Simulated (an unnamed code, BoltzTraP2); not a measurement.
## Carriers in Sr2HN

Aim: where do the bands of Sr2HN have their extrema, how heavy are electrons and holes, and what Seebeck coefficient follows?

Program: the unnamed code. Level of theory: DFT PBEsol, scalar-relativistic, plane waves, PAW. Results are calculated unless marked as measured.

**1. Starting point**

It takes space group R-3m (No. 166, trigonal). Conventional cell: a = 3.813 Å, b = 3.813 Å, c = 18.907 Å, α = 90.00°, β = 90.00°, γ = 120.00°. Nearest to Sr lie 3 N at 2.59 Å and 3 H at 2.84 Å. H has 6 Sr at 2.84 Å nearest. Nearest to N lie 6 Sr at 2.59 Å. Farther neighbours and most contacts between anions are not listed.

As a file:

```cif
data_structure
_symmetry_space_group_name_H-M 'R-3m:H'
_symmetry_Int_Tables_number 166
_cell_length_a 3.8135
_cell_length_b 3.8135
_cell_length_c 18.9068
_cell_angle_alpha 90.000
_cell_angle_beta 90.000
_cell_angle_gamma 120.000
_cell_volume 238.12
loop_
_atom_site_label
_atom_site_type_symbol
_atom_site_symmetry_multiplicity
_atom_site_Wyckoff_symbol
_atom_site_fract_x
_atom_site_fract_y
_atom_site_fract_z
_atom_site_occupancy
Sr1 Sr 6 c 0.66667 0.33333 0.09459 1
H1 H 3 a 0.00000 0.00000 0.00000 1
N1 N 3 b 0.33333 0.66667 0.16667 1
```

**2. A first look on a coarse mesh**

A coarse mesh with broad smearing shows cheaply whether there is a gap and how far the cell is from rest. The later settings follow from it.

Contents of input.yaml:

```yaml
crystal:
  lattice:
    - [1.906749, 1.100862, 6.302261]
    - [-1.906749, 1.100862, 6.302261]
    - [0.0, -2.201724, 6.302261]
  atoms:
    - { symbol: Sr, position: [0.761256, 0.761256, 0.761256] }
    - { symbol: Sr, position: [0.238744, 0.238744, 0.238744] }
    - { symbol: H, position: [1.0, 0.0, 0.0] }
    - { symbol: "N", position: [0.5, 0.5, 0.5] }
kpoints:
  mp_grid: { grid: [6, 6, 6] }
hamiltonian:
  xc: pbesol
scf:
  occupations: { method: gaussian, width: 0.1 }
output:
  forces: true
  stress: true
  eigenvalues: true
```

On the command line:

```console
$ dft run input.yaml --threads 2 --pin off --max-ram 5120MiB --backend cpu --events-out ev --progress --plain --runs-dir out
```

Numbers of over 12 decimals in the logs are rounded to 6 here.

Log:

```text
basis.fft_grid_basis auto: the FFT boxes are laid along the combinations [[1, 0, -1], [0, 1, -1], [0, 0, 1]] of the cell's own vectors, 3.813, 3.813 and 6.676 Å long. The dense box has 27×27×45 points. Along the cell's own vectors, as sized, it would have 45×45×45, 2.78 times as many. Of the 12 symmetry operations that the crystal satisfies within crystal.symmetry.tolerance (time reversal apart; of a slab, those that [...]
Engine: dft, aarch64-unknown-linux-gnu
Pseudopotentials: kind: paw
Pseudopotential: Sr, paw, valence charge 10, recommended cutoff 420 eV (normal), Sr.paw
Pseudopotential: H, paw, valence charge 1, recommended cutoff 420 eV (normal), H.paw
Pseudopotential: N, paw, valence charge 5, recommended cutoff 420 eV (normal), N.paw
Functional definition: PBEsol
  exchange = pbesol_x
  correlation = pbesol_c
Crystal: 4 atoms, lattice volume = 79.373 Å³
Basis set: ecut = 420 eV, 1533 PW (Γ), FFT grids on a1−a3, a2−a3, a3, exchange–correlation on 54×54×90 points (8 copies of the dense FFT grid, shifted against one another)
Bands: 17, of which v1, the nominal top of the filled ones, is band 13 counted from 1 (12 counted from 0)
Symmetry: 12 space group operations
Space group: R-3m (ITA 166), of the structure as read, at distance tolerance 4.3e-5 Å
k-points: 32 of 216
Non-local potential: Sr, projectors of the file, l = 0: 3, l = 1: 2, l = 2: 2
Non-local potential: H, projectors of the file, l = 0: 2, l = 1: 1
Non-local potential: N, projectors of the file, l = 0: 2, l = 1: 2, l = 2: 1
PAW form: soft (Blöchl's): semilocal exchange-correlation on the pseudo side does not see the compensation charge
PAW frozen core: Sr, regenerated for the run's functional, and the local potential with it (the file was generated under x = pbe(κ = 0.804, μ = 0.219515), c = pbe(β = 0.066725))
PAW frozen core: N, regenerated for the run's functional, and the local potential with it (the file was generated under x = pbe(κ = 0.804, μ = 0.219515), c = pbe(β = 0.066725))
PAW one-centre angular grid: Sr, 110 points (default); XC on 64 Gauss nodes
PAW one-centre angular grid: H, 110 points (default); XC on 64 Gauss nodes
PAW one-centre angular grid: N, 110 points (default); XC on 64 Gauss nodes
Initial density: superposition of atomic densities (neutral atoms: chi_scale 0, normalization atom), corrected by the library's trained network
Initial wavefunctions: pseudopotential atomic-orbital guess
Functional: x = pbesol(κ = 0.804, μ = 0.123457), c = pbesol(β = 0.046)
SCF iter   1: F=—  HF=-7381.295524 eV  |F-HF|=—  |Δ(HF+E_count)|=         —  Δρ=9.80e-3  dr2=9.48e-2  ethr=1.77e-3  ⟨swp⟩=9.1  Hψ=3691  notcnv=0
preconditioner: auto → none  [insulator: Δε(μ)=1.631 eV  Ē_g=13.574 eV  σ=0.100 eV  W_gap=1.00  n_scr=16 (ndim 8)  ℏωp=19.5 eV  f_vac=0.000  D(μ)=0.00/eV (n_scr^D=0)  ε∞_Penn≈3.1]
SCF iter   2: F=—  HF=-7381.277954 eV  |F-HF|=—  |Δ(HF+E_count)|=   1.76e-2  Δρ=1.67e-3  dr2=1.80e-3  ethr=3.65e-4  ⟨swp⟩=2.0  Hψ=996  notcnv=0
SCF iter   3: F=—  HF=-7381.277731 eV  |F-HF|=—  |Δ(HF+E_count)|=   2.24e-4  Δρ=6.22e-4  dr2=2.40e-4  ethr=6.93e-6  ⟨swp⟩=2.4  Hψ=851  notcnv=0
SCF iter   4: F=—  HF=-7381.277752 eV  |F-HF|=—  |Δ(HF+E_count)|=   2.09e-5  Δρ=2.59e-4  dr2=5.47e-5  ethr=9.23e-7  ⟨swp⟩=2.0  Hψ=585  notcnv=0
SCF iter   5: F=—  HF=-7381.277744 eV  |F-HF|=—  |Δ(HF+E_count)|=   8.04e-6  Δρ=6.06e-5  dr2=2.30e-6  ethr=2.11e-7  ⟨swp⟩=2.7  Hψ=856  notcnv=0
SCF iter   6: F=-7381.277744 eV  HF=-7381.277744 eV  |F-HF|=3.84e-9  |Δ(HF+E_count)|=   2.60e-7  Δρ=7.36e-6  dr2=3.22e-8  ethr=3.85e-10  ⟨swp⟩=5.9  Hψ=3360  notcnv=0
SCF 1 converged in 6 iterations: F = -7381.277744 eV  dr2 = 3.22e-8
  greatest PAW one-centre occupation: 0.987 electrons in one spin orbital (limit 2), on the Sr atom at site 1 (counted from 0), in its partial waves of l = 0
SCF converged after 6 iterations
Free energy (F): -7381.277744 eV
Harris-Foulkes:  -7381.277744 eV  (|F-HF|=3.84e-9)
Internal energy: -7381.277744 eV  (E = F + TS)
E sigma→0 (E₀):  -7381.277744 eV
Fermi energy:    7.631414 eV
--- Per-component energies (eV) ---
  E_band       = -175.738167
  E_kinetic    = 632.436503
  E_local      = -1630.628363  (includes V_loc(G=0)·N_el)
  E_nonlocal   = 453.635576
  E_hartree    = 441.036683
  E_xc         = -412.338814
  E_vxc        = -411.460548  (∫ρ·V_xc dr)
  E_paw        = -5410.989574  (= ΣΔE_a)
  E_vpaw       = -101.796385  (= ΣTr[D̂ρ^β])
  E_aug_tail   = -0.000968  (compensation charges beyond the density's cutoff)
  E_ewald      = -1454.725582
  E_core_change = 0.296794  (= ΣΔE_core)
  E_smearing   = -0.000000  (= −TS)
  E_closure    = -0.000000  (closes the sum)
  Σ components = -7381.277744   (vs F -7381.277744, Δ=0.00e0)
--- Forces (eV/Å), atoms counted from 1 ---
  atom   1  Sr    -0.00000000     0.00000000     0.12933146
  atom   2  Sr    -0.00000000     0.00000000    -0.12933146
  atom   3  H      0.00000000     0.00000000     0.00000000
  atom   4  N     -0.00000000     0.00000000     0.00000000
  max |Σ_I F_I| component: 2.78e-17 eV/Å
--- Stress (GPa, compression-positive) ---
       -1.913489       0.000000       0.000000
        0.000000      -1.913489      -0.000000
        0.000000      -0.000000      -1.483004
  P = ⅓ Tr σ = -1.7700 GPa (-17.700 kbar)
--- Band table (eV; the first three rows and the last of 32) ---
  k-point 0: bands = [... 9 lower, 3.2921, 5.2168, 6.5527, 6.5527, 11.1006, 11.3630, 11.4445, 11.4445]
  k-point 1: bands = [... 9 lower, 3.3823, 5.5979, 6.5559, 6.6264, 10.2190, 10.6124, 11.4913, 11.6481]
  k-point 2: bands = [... 9 lower, 3.8556, 5.9870, 6.4585, 6.7266, 9.1832, 9.6781, 11.3982, 12.1225]
  k-point 31: bands = [... 9 lower, 3.0451, 6.1252, 6.5851, 6.5851, 8.8717, 11.4979, 11.6438, 11.6438]
```

Elapsed: 1.2 s, on 2 threads of Arm Neoverse V2, shared host; peak memory 0.33 GiB.

This step gave:

```
free energy                         : -7381.2777 eV
pressure                            : -1.770 GPa
energy per atom                     : -1845.3194 eV
volume per atom                     : 19.84 Å³
VBM k                               : 0, 0, -0.5
CBM k                               : 0, 0, -0.5
gap on the ground-state mesh        : 1.749 eV
direct gap on the ground-state mesh : 1.749 eV
```

Force by atom:

```
atom  x (eV/Å)  y (eV/Å)  z (eV/Å)   size
 Sr1     0.000     0.000     0.129  0.129
 Sr2     0.000     0.000    -0.129  0.129
  H3     0.000     0.000     0.000  0.000
  N4     0.000     0.000     0.000  0.000
```

The cell starts stretched (-1.8 GPa), and the mesh shows a gap of 1.75 eV.

(Part 1 of 5 ends here.)

[Launcher and loader lines and one remark on files are left out of these logs.]

[Logs are printed without paths, hosts, clocks, repeated set-up lines and the standing remarks that a program may print on its own settings, such as how far it seeks lower states.]

[Hosts, paths, dates, database ids (printed as entryN), source tags and the programs' standing remarks are cut or masked in the printed files.]
